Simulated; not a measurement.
# Magnetic state of GdCoC2 from several starts

A self-consistent run ends on one state, which hangs on the start. Several orders of GdCoC2 are therefore started and their energies compared.

Main program and level: unnamed code; PBEsol with U = 6 eV on Gd f; plane-wave spin-polarised DFT, collinear, default PAW files, self-consistent single point.

### Step 1. Set-up

Symmetry: Amm2, No. 38, orthorhombic system. The conventional cell has a = 3.643 Å, b = 4.484 Å, c = 6.004 Å, α = 90.00°, β = 90.00°, γ = 90.00°. Nearest to Gd lie 8 C at 2.66 to 2.68 Å and 6 Co at 2.94 to 2.97 Å. Nearest to Co lie 4 C at 1.93 to 1.97 Å and 6 Gd at 2.94 to 2.97 Å. C has 1 C at 1.37 Å and 2 Co at 1.93 to 1.97 Å and 4 Gd at 2.66 to 2.68 Å nearest. Farther neighbours are not listed.

### Step 2. Start 1: ferro ++

The first start has every moment pointing the same way.

Contents of input.yaml:

```yaml
crystal:
  lattice:
    - [3.64299258, 0.0, 0.0]
    - [0.0, 2.241891455, 3.00195004]
    - [0.0, -2.241891455, 3.00195004]
  atoms:
    - { symbol: Gd, position: [0.0, 0.00388472, 0.00388472], spin: 7.0 }
    - { symbol: Co, position: [0.5, 0.38828412, 0.38828412], spin: 2.0 }
    - { symbol: C, position: [0.5, 0.84968538, 0.54313322] }
    - { symbol: C, position: [0.5, 0.54313322, 0.84968538] }
magnetization:
  spin_polarized: true
kpoints:
  mp_grid: { grid: [12, 12, 12] }
hamiltonian:
  xc: pbesol
  hubbard:
    sites: [{ species: Gd, l: f, u_eff: 6.0 }]
    projectors: ortho-atomic
scf:
  occupations: { method: fermi_dirac, width: 0.1 }
  lower_state_search: "off"
checkpoint:
  write: ground.run
  compress: false
  write_wavefunctions: false
  write_every: 100000
```

Run with:

```
dft run input.yaml --threads 4 --pin off --max-ram 8192MiB --backend cpu --events-out ev --progress --plain --runs-dir out
```

Numbers of over 12 decimals in the logs are rounded to 6 here.

The program printed:

```text
Engine: dft, x86_64-unknown-linux-gnu
Pseudopotentials: kind: paw
Pseudopotential: Gd, paw, valence charge 18, recommended cutoff 420 eV (normal), Gd.paw
Pseudopotential: Co, paw, valence charge 17, recommended cutoff 420 eV (normal), Co.paw
Pseudopotential: C, paw, valence charge 4, recommended cutoff 420 eV (normal), C.paw
Functional definition: PBEsol
  exchange = pbesol_x
  correlation = pbesol_c
Crystal: 4 atoms, lattice volume = 49.035 Å³
Basis set: ecut = 420 eV, 977 PW (Γ)
Bands: 32, of which v1, the nominal top of the filled ones, is band 22 counted from 1 (21 counted from 0)
Symmetry: 4 space group operations
Space group: Amm2 (ITA 38), of the structure as read, at distance tolerance 3.7e-5 Å
Magnetic group: BNS 38.187 (UNI 285), of the structure as read, at distance tolerance 3.7e-5 Å
k-points: 301 of 1728 (time reversal used)
Non-local potential: Gd, projectors of the file, l = 0: 3, l = 1: 2, l = 2: 2, l = 3: 3
Non-local potential: Co, projectors of the file, l = 0: 3, l = 1: 2, l = 2: 3, l = 3: 1
Non-local potential: C, projectors of the file, l = 0: 2, l = 1: 2, l = 2: 1
PAW form: soft (Blöchl's): semilocal exchange-correlation on the pseudo side does not see the compensation charge
PAW frozen core: Gd, regenerated for the run's functional, and the local potential with it (the file was generated under x = pbe(κ = 0.804, μ = 0.219515), c = pbe(β = 0.066725))
PAW frozen core: Co, regenerated for the run's functional, and the local potential with it (the file was generated under x = pbe(κ = 0.804, μ = 0.219515), c = pbe(β = 0.066725))
PAW frozen core: C, regenerated for the run's functional, and the local potential with it (the file was generated under x = pbe(κ = 0.804, μ = 0.219515), c = pbe(β = 0.066725))
PAW one-centre angular grid: Gd, 590 points (default); XC on 64 Gauss nodes
PAW one-centre angular grid: Co, 590 points (default); XC on 64 Gauss nodes
PAW one-centre angular grid: C, 110 points (default); XC on 64 Gauss nodes
Initial density: superposition of atomic densities (chi_scale 0.1, normalization cell, long waves kept (reshape's long-wave potential 0.00 eV rms))
Starting moments: Σ|m| = 9 μB on 2 of 4 sites
Initial wavefunctions: pseudopotential atomic-orbital guess
Functional: x = pbesol(κ = 0.804, μ = 0.123457), c = pbesol(β = 0.046)
SCF iter   1: F=—  HF=-14813.193407 eV  |F-HF|=—  |Δ(HF+E_count)|=         —  Δρ=2.45e-1 (↑2.45e-1 ↓2.43e-1)  dr2=1.46e1  dr2_m=2.21e1  M=8.556 μB ∫|m|=8.819 μB  β_m=0.30  ethr=3.10e-3  ⟨swp⟩=5.8  Hψ=70557  notcnv=0
preconditioner: auto → Kerker (q_TF=auto, 2.669 Å⁻¹)  [metal: Δε(μ)=0.002 eV  Ē_g=11.816 eV  σ=0.100 eV  W_gap=0.01  n_scr=16 (ndim 8)  ℏωp=30.5 eV  f_vac=0.000  D(μ)=2.64/eV (n_scr^D=22)]
spin=Collinear: Kerker preconditioning applied to the charge; magnetization (m = ρ↑ − ρ↓) channel mixes plain (no charge-response kernel on spin).
SCF iter   2: F=—  HF=-14814.414475 eV  |F-HF|=—  |Δ(HF+E_count)|=    1.22e0  Δρ=2.28e-1 (↑1.51e-1 ↓2.28e-1)  dr2=9.03e0  dr2_m=1.40e1  M=7.493 μB ∫|m|=7.772 μB  β_m=0.30  ethr=3.10e-3  ⟨swp⟩=3.0  Hψ=46742  notcnv=0  defer=385
SCF iter   3: F=—  HF=-14814.650195 eV  |F-HF|=—  |Δ(HF+E_count)|=   2.36e-1  Δρ=1.29e-1 (↑1.17e-1 ↓1.29e-1)  dr2=5.85e-1  dr2_m=6.62e0  M=7.695 μB ∫|m|=7.931 μB  β_m=0.30  ethr=3.10e-3  ⟨swp⟩=2.9  Hψ=38399  notcnv=0  defer=1308
SCF iter   4: F=—  HF=-14815.073164 eV  |F-HF|=—  |Δ(HF+E_count)|=   4.23e-1  Δρ=9.34e-2 (↑8.91e-2 ↓9.34e-2)  dr2=1.00e-1  dr2_m=3.73e0  M=7.610 μB ∫|m|=7.830 μB  β_m=0.30  ethr=1.36e-3  ⟨swp⟩=2.4  Hψ=36876  notcnv=0  defer=1214
SCF iter   5: F=—  HF=-14815.317011 eV  |F-HF|=—  |Δ(HF+E_count)|=   2.44e-1  Δρ=7.28e-2 (↑6.38e-2 ↓7.28e-2)  dr2=1.95e-1  dr2_m=2.07e0  M=7.510 μB ∫|m|=7.716 μB  β_m=0.30  ethr=2.33e-4  ⟨swp⟩=2.2  Hψ=29001  notcnv=0  defer=1160
SCF iter   6: F=—  HF=-14815.430790 eV  |F-HF|=—  |Δ(HF+E_count)|=   1.14e-1  Δρ=5.29e-2 (↑5.29e-2 ↓4.58e-2)  dr2=7.25e-2  dr2_m=1.08e0  M=7.504 μB ∫|m|=7.695 μB  β_m=0.30  ethr=2.33e-4  ⟨swp⟩=2.5  Hψ=31884  notcnv=0  defer=1160
SCF iter   7: F=—  HF=-14815.506085 eV  |F-HF|=—  |Δ(HF+E_count)|=   7.53e-2  Δρ=4.00e-2 (↑4.00e-2 ↓3.49e-2)  dr2=2.03e-2  dr2_m=6.28e-1  M=7.438 μB ∫|m|=7.618 μB  β_m=0.30  ethr=1.69e-4  ⟨swp⟩=2.3  Hψ=30400  notcnv=0  defer=1109
Mixer restart at iter 7: flushing history
spin-set hold released at iteration 7 (site moments contracting): the magnetisation degrees of freedom join the quasi-Newton model from the next iteration; the mixer history was flushed
SCF iter   8: F=—  HF=-14815.549504 eV  |F-HF|=—  |Δ(HF+E_count)|=   4.34e-2  Δρ=2.92e-2 (↑2.92e-2 ↓2.92e-2)  dr2=1.83e-3  dr2_m=3.82e-1  M=7.378 μB ∫|m|=7.549 μB  β_m=0.65  ethr=4.73e-5  ⟨swp⟩=1.6  Hψ=23751  notcnv=0  defer=1109
SCF iter   9: F=—  HF=-14815.737464 eV  |F-HF|=—  |Δ(HF+E_count)|=   1.88e-1  Δρ=4.07e-2 (↑4.07e-2 ↓2.67e-2)  dr2=1.60e0  dr2_m=2.28e-2  M=7.235 μB ∫|m|=7.365 μB  β_m=0.65  ethr=4.26e-6  ⟨swp⟩=4.0  Hψ=52645  notcnv=0  defer=1097
SCF iter  10: F=—  HF=-14815.626573 eV  |F-HF|=—  |Δ(HF+E_count)|=   1.11e-1  Δρ=1.72e-2 (↑2.39e-3 ↓1.72e-2)  dr2=1.14e-1  dr2_m=3.22e-2  M=7.162 μB ∫|m|=7.286 μB  β_m=0.82  ethr=4.26e-6  ⟨swp⟩=3.9  Hψ=52857  notcnv=0  defer=1039
SCF iter  11: F=—  HF=-14815.628187 eV  |F-HF|=—  |Δ(HF+E_count)|=   1.61e-3  Δρ=5.36e-3 (↑1.80e-3 ↓5.36e-3)  dr2=6.69e-3  dr2_m=5.10e-3  M=7.088 μB ∫|m|=7.221 μB  β_m=0.71  ethr=4.26e-6  ⟨swp⟩=2.5  Hψ=37719  notcnv=0  defer=1043
SCF iter  12: F=—  HF=-14815.628132 eV  |F-HF|=—  |Δ(HF+E_count)|=   5.50e-5  Δρ=1.66e-3 (↑1.66e-3 ↓9.11e-4)  dr2=2.60e-4  dr2_m=7.09e-4  M=7.045 μB ∫|m|=7.272 μB  β_m=0.63  ethr=4.26e-6  ⟨swp⟩=2.1  Hψ=35712  notcnv=0  defer=1042
SCF iter  13: F=—  HF=-14815.628166 eV  |F-HF|=—  |Δ(HF+E_count)|=   3.34e-5  Δρ=9.48e-4 (↑9.48e-4 ↓5.92e-4)  dr2=8.36e-4  dr2_m=2.98e-5  M=7.026 μB ∫|m|=7.304 μB  β_m=0.81  ethr=6.05e-7  ⟨swp⟩=2.0  Hψ=31908  notcnv=0  defer=1042
SCF iter  14: F=—  HF=-14815.628139 eV  |F-HF|=—  |Δ(HF+E_count)|=   2.67e-5  Δρ=1.59e-4 (↑9.77e-5 ↓1.59e-4)  dr2=4.66e-6  dr2_m=6.70e-6  M=7.019 μB ∫|m|=7.318 μB  β_m=0.76  ethr=6.05e-7  ⟨swp⟩=1.5  Hψ=20503  notcnv=0  defer=1042
SCF iter  15: F=—  HF=-14815.628143 eV  |F-HF|=—  |Δ(HF+E_count)|=   4.31e-6  Δρ=1.18e-4 (↑1.18e-4 ↓1.14e-4)  dr2=1.83e-5  dr2_m=1.10e-7  M=7.021 μB ∫|m|=7.314 μB  β_m=0.76  ethr=1.08e-8  ⟨swp⟩=2.1  Hψ=31940  notcnv=0  defer=1039
SCF iter  16: F=—  HF=-14815.628142 eV  |F-HF|=—  |Δ(HF+E_count)|=   1.13e-6  Δρ=2.27e-5 (↑2.27e-5 ↓1.76e-5)  dr2=9.48e-8  dr2_m=1.69e-7  M=7.021 μB ∫|m|=7.314 μB  β_m=0.86  ethr=2.33e-10  ⟨swp⟩=2.6  Hψ=56481  notcnv=0
SCF iter  17: F=—  HF=-14815.628142 eV  |F-HF|=—  |Δ(HF+E_count)|=   1.00e-7  Δρ=1.38e-5 (↑7.15e-6 ↓1.38e-5)  dr2=1.75e-7  dr2_m=5.56e-9  M=7.021 μB ∫|m|=7.315 μB  β_m=0.93  ethr=2.20e-10  ⟨swp⟩=3.0  Hψ=43474  notcnv=0
SCF iter  18: F=-14815.628142 eV  HF=-14815.628142 eV  |F-HF|=2.39e-9  |Δ(HF+E_count)|=   1.01e-8  Δρ=1.83e-6 (↑1.83e-6 ↓1.25e-6)  dr2=3.99e-9  dr2_m=1.16e-10  M=7.021 μB ∫|m|=7.315 μB  ethr=2.20e-10  ⟨swp⟩=1.0  Hψ=41096  notcnv=0
SCF 1 converged in 18 iterations: F = -14815.628142 eV  dr2 = 3.99e-9
  greatest PAW one-centre occupation: 1.000 electrons in one spin orbital (limit 2), on the Co atom at site 1 (counted from 0), in its partial waves of l = 1
SCF converged after 18 iterations
Magnetization: 7.0210 μB (25.0105 up, 17.9895 down)
Absolute magnetization: 7.3146 μB (∫|ρ↑−ρ↓|, with the PAW one-centre terms)
Spin contamination: 0.0972 ħ² per cell (⟨S²⟩ above its minimum at these occupations)
Per-site moments (μB) at R_I (Å): [(6.979450, 1.096881), (-0.097224, 0.798162), (-0.010965, 0.566987), (-0.010965, 0.566987)]
Free energy (F): -14815.628142 eV
Harris-Foulkes:  -14815.628142 eV  (|F-HF|=2.39e-9)
Internal energy: -14815.575043 eV  (E = F + TS)
E sigma→0 (E₀):  -14815.601592 eV
Entropy (-TS):   -0.053100 eV (-13.275 meV/atom)
Fermi energy:    15.310473 eV
--- Per-component energies (eV) ---
  E_band       = -238.067878
  E_kinetic    = 1041.572086
  E_local      = -5451.837168  (includes V_loc(G=0)·N_el)
  E_nonlocal   = 796.240179
  E_hartree    = 2290.034008
  E_xc         = -488.170772
  E_vxc        = -580.007496  (∫ρ·V_xc dr)
  E_hubbard    = 0.160026  (on-site DFT+U / exact-exchange correction)
  E_vhub       = -20.792475  (the Hubbard potential's part of the band-sum identity)
  E_paw        = -8017.322435  (= ΣΔE_a)
  E_vpaw       = -603.313282  (= ΣTr[D̂ρ^β])
  E_aug_tail   = 0.000079  (compensation charges beyond the density's cutoff)
  E_ewald      = -4987.142836
  E_core_change = 0.891791  (= ΣΔE_core)
  E_smearing   = -0.053100  (= −TS)
  E_closure    = 0.000000  (closes the sum)
  Σ components = -14815.628142   (vs F -14815.628142, Δ=0.00e0)
Occupation matrices written to <dir>
```

Elapsed: 13 s, on 4 threads of AMD EPYC 9R45, shared host; peak memory 1.2 GiB; 48 s of CPU time.

Site moment by atom:

```tsv
atom	site moment (μB)
Gd1	6.98
Co2	-0.10
C3	-0.01
C4	-0.01
```

The run ends ferromagnetic, with moments up to 6.98 μB; some typed moments fell under 0.15 μB.

### Step 3. Run 2 (ferri +−)

Opposed moments come next; the k mesh has the same density, so that energies compare.

Changes to input.yaml since step 2:

```diff
@@ -7,3 +7,3 @@
     - { symbol: Gd, position: [0.0, 0.00388472, 0.00388472], spin: 7.0 }
-    - { symbol: Co, position: [0.5, 0.38828412, 0.38828412], spin: 2.0 }
+    - { symbol: Co, position: [0.5, 0.38828412, 0.38828412], spin: -2.0 }
     - { symbol: C, position: [0.5, 0.84968538, 0.54313322] }
@@ -27 +27,6 @@
   write_every: 100000
+output:
+  write_density: true
+  write_potential: true
+  elf: true
+  volumetric_format: npy
```

The program printed:

```text
[...]
Crystal: 4 atoms, lattice volume = 49.035 Å³
Basis set: ecut = 420 eV, 977 PW (Γ)
Bands: 32, of which v1, the nominal top of the filled ones, is band 22 counted from 1 (21 counted from 0)
Symmetry: 4 space group operations
[...]
k-points: 301 of 1728 (time reversal used)
[...]
Starting moments: Σ|m| = 9 μB on 2 of 4 sites
[...]
SCF iter   1: F=—  HF=-14813.442836 eV  |F-HF|=—  |Δ(HF+E_count)|=         —  Δρ=2.68e-1 (↑2.16e-1 ↓2.68e-1)  dr2=1.38e1  dr2_m=2.22e1  M=6.275 μB ∫|m|=8.850 μB  β_m=0.30  ethr=3.10e-3  ⟨swp⟩=5.7  Hψ=70162  notcnv=0  defer=36
[...]
SCF iter  19: F=-14815.628142 eV  HF=-14815.628142 eV  |F-HF|=1.13e-8  |Δ(HF+E_count)|=   1.85e-7  Δρ=2.97e-6 (↑2.97e-6 ↓2.40e-6)  dr2=1.24e-8  dr2_m=5.00e-11  M=7.021 μB ∫|m|=7.315 μB  ethr=6.66e-11  ⟨swp⟩=1.2  Hψ=54383  notcnv=0
SCF 1 converged in 19 iterations: F = -14815.628142 eV  dr2 = 1.24e-8
[...]
SCF converged after 19 iterations
an eigenvalue changed by more than its tolerance at an iteration that met the thresholds in force, so the SCF went on 2 times, its first undamped step at iteration 17: the last check found none over its tolerance
Magnetization: 7.0210 μB (25.0105 up, 17.9895 down)
Absolute magnetization: 7.3146 μB (∫|ρ↑−ρ↓|, with the PAW one-centre terms)
[...]
Per-site moments (μB) at R_I (Å): [(6.979451, 1.096881), (-0.097213, 0.798162), (-0.010964, 0.566987), (-0.010964, 0.566987)]
Free energy (F): -14815.628142 eV
[...]
Internal energy: -14815.575043 eV  (E = F + TS)
E sigma→0 (E₀):  -14815.601592 eV
Entropy (-TS):   -0.053100 eV (-13.275 meV/atom)
Fermi energy:    15.310487 eV
[...]
--- Band table (eV; the first three rows and the last of 602) ---
  k-point 0 ↑: bands = [... 18 lower, 10.8153, 11.8333, 12.3265, 13.7800, 14.0660, 14.1098, 15.1233, 16.1888, ... 6 higher]
  k-point 1 ↑: bands = [... 18 lower, 10.8974, 11.7613, 12.3875, 13.7810, 13.9201, 14.0894, 15.0449, 16.1678, ... 6 higher]
  k-point 2 ↑: bands = [... 18 lower, 11.0894, 11.5657, 12.5470, 13.5436, 13.8098, 14.0290, 14.9057, 16.1460, ... 6 higher]
  k-point 300 ↓: bands = [... 18 lower, 15.5391, 17.8882, 18.6347, 18.8363, 18.8625, 18.8736, 18.9097, 19.0005, ... 6 higher]
Occupation matrices written to <dir>
```

Run time: 16 s. Hardware: 4 threads; peak memory 1.2 GiB; 61 s of CPU time.

Site moment by atom:

```tsv
atom	site moment (μB)
Gd1	6.98
Co2	-0.10
C3	-0.01
C4	-0.01
```

The run ends ferromagnetic, with moments up to 6.98 μB; some typed moments fell under 0.15 μB.

Spin density in the bc plane of the conventional cell at fractional x = 0.500, with atoms of Co and C within 0.2 Å of it.

Ten even steps from '0' (-0.33 e/Å³) to '9' (0.01 e/Å³), each cell a mean:
```
99999987999999
99999830799999
99999964899999
99999998999999
99999999999999
99999999999999
99999999999999
99999999999999
99999999999999
79999999999998
07999999999983
48999999999996
89999999999999
99999999999999
99999999999999
99999999999999
99999999999999
99999999999999
```
Columns run along b (4.5 Å), rows up along c (6.0 Å), edges of the conventional cell, whose origin can differ from the input's. Atoms in or near the plane, at fractional coordinates: Co at (0.00, 0.39), Co at (0.50, 0.89), C at (0.65, 0.20), C at (0.15, 0.70), C at (0.35, 0.20), C at (0.85, 0.70).

Valence density in the bc plane of the conventional cell at fractional x = 0.500, with atoms of Co and C within 0.2 Å of it. It is the smooth field of the valence electrons, not physical close to the nuclei.

Values in e/Å³, 18 rows by 14 columns, each cell a mean:
```
 0  0  0  0  1  2  8 12  4  1  0  0  0  0
 0  0  0  0  1  5 29 44 13  2  0  0  0  0
 0  0  0  1  1  4 19 29  9  2  1  1  0  0
 1  1  1  1  1  1  3  4  2  1  1  1  1  1
 2  2  2  2  1  1  1  1  1  1  1  2  2  2
 2  2  2  2  1  0  0  0  0  1  1  2  2  2
 1  1  1  1  1  0  0  0  0  0  1  1  1  1
 1  1  1  1  0  0  0  0  0  0  1  1  1  1
 2  1  1  0  0  0  0  0  0  0  0  0  1  1
12  4  1  0  0  0  0  0  0  0  0  1  2  8
44 13  2  0  0  0  0  0  0  0  0  1  5 29
29  9  2  1  1  0  0  0  0  0  1  1  4 19
 4  2  1  1  1  1  1  1  1  1  1  1  1  3
 1  1  1  1  2  2  2  2  2  2  2  1  1  1
 0  0  1  1  2  2  2  2  2  2  2  1  0  0
 0  0  0  1  1  1  1  1  1  1  1  1  0  0
 0  0  0  1  1  1  1  1  1  1  1  0  0  0
 0  0  0  0  0  1  1  2  1  1  0  0  0  0
```
Columns run along b (4.5 Å), rows up along c (6.0 Å), edges of the conventional cell, whose origin can differ from the input's. Atoms in or near the plane, at fractional coordinates: Co at (0.00, 0.39), Co at (0.50, 0.89), C at (0.65, 0.20), C at (0.15, 0.70), C at (0.35, 0.20), C at (0.85, 0.70).

ELF in the bc plane of the conventional cell at fractional x = 0.500, with atoms of Co and C within 0.2 Å of it. It is the smooth field of the valence electrons, not physical close to the nuclei.

Ten even steps from '0' (0.05) to '9' (0.96), each cell a mean:
```
00221256412210
12321499721321
45652389623655
76674134227767
85267311158427
84058521377217
76578521378656
35776300157764
22344100024422
64122100022125
97213211232149
96236554565238
42277677667413
11584278526731
13772178405852
13786567657852
01577643577630
00244222234410
```
Columns run along b (4.5 Å), rows up along c (6.0 Å), edges of the conventional cell, whose origin can differ from the input's. Atoms in or near the plane, at fractional coordinates: Co at (0.00, 0.39), Co at (0.50, 0.89), C at (0.65, 0.20), C at (0.15, 0.70), C at (0.35, 0.20), C at (0.85, 0.70).

### Step 4. Order 3, typed as antiferro q=(0,0,1/2) +−+−

Wavevectors q are in fractions of the reciprocal vectors of the first cell as typed.

This order needs a doubled cell of 8 atoms.

input.yaml, the sections that differ from step 3:

```yaml
crystal:
  lattice:
    - [3.64299258, 0.0, 0.0]
    - [0.0, 2.241891455, 3.00195004]
    - [0.0, -4.48378291, 6.00390008]
  atoms:
    - { symbol: Gd, position: [0.0, 0.00388472, 0.00194236], spin: 7.0 }
    - { symbol: Gd, position: [0.0, 0.00388472, 0.50194236], spin: -7.0 }
    - { symbol: Co, position: [0.5, 0.38828412, 0.19414206], spin: 2.0 }
    - { symbol: Co, position: [0.5, 0.38828412, 0.69414206], spin: -2.0 }
    - { symbol: C, position: [0.5, 0.84968538, 0.27156661] }
    - { symbol: C, position: [0.5, 0.84968538, 0.77156661] }
    - { symbol: C, position: [0.5, 0.54313322, 0.42484269] }
    - { symbol: C, position: [0.5, 0.54313322, 0.92484269] }
kpoints:
  mp_grid: { grid: [12, 12, 6] }
# magnetization, hamiltonian, scf, checkpoint: as in step 3
# output: removed
```

The program printed:

```text
[...]
Crystal: 8 atoms, lattice volume = 98.070 Å³
Basis set: ecut = 420 eV, 1933 PW (Γ)
Bands: 63, of which v1, the nominal top of the filled ones, is band 43 counted from 1 (42 counted from 0)
Symmetry: 2 space group operations
[...]
k-points: 266 of 864 (time reversal used)
[...]
Starting moments: Σ|m| = 18 μB on 4 of 8 sites
[...]
Per-site moments (μB) at R_I (Å): [(6.974022, 1.096881), (-6.974022, 1.096881), (-0.056482, 0.798162), (0.056482, 0.798162), (-0.003341, 0.566987), (0.003341, 0.566987), (0.012069, 0.566987), (-0.012069, 0.566987)]
Free energy (F): -29631.251504 eV
[...]
Internal energy: -29631.144971 eV  (E = F + TS)
E sigma→0 (E₀):  -29631.198238 eV
Entropy (-TS):   -0.106533 eV (-13.317 meV/atom)
Fermi energy:    15.307918 eV
[...]
Occupation matrices written to <dir>
[key lines of the parts left out:]
SCF converged after 17 iterations
Magnetization: 0.0000 μB (43.0000 up, 43.0000 down)
```

The job ended after 21 s (4 threads; peak memory 2.4 GiB; 82 s of CPU time).

Site moment by atom:

```tsv
atom	site moment (μB)
Gd1	6.97
Gd2	-6.97
Co3	-0.06
Co4	0.06
C5	0.00
C6	0.00
C7	0.01
C8	-0.01
```

The run ends antiferromagnetic, with moments up to 6.97 μB; some typed moments fell under 0.15 μB, 0.598 meV an atom above the first run in free energy.

(Part 1 of 2 ends here.)

[Logs and program files are shortened in this print: banners, set-up blocks, solver, clock and traceback lines can be left out without a mark of their own.]

[Logs are printed without paths, hosts, clocks, repeated set-up lines and the standing remarks that a program may print on its own settings, such as how far it seeks lower states.]

[Hosts, paths, dates, database ids (printed as entryN), source tags and the programs' standing remarks are cut or masked in the printed files.]

[Where a cell is said to come from a database of computed structures, the database is the Materials Project.]
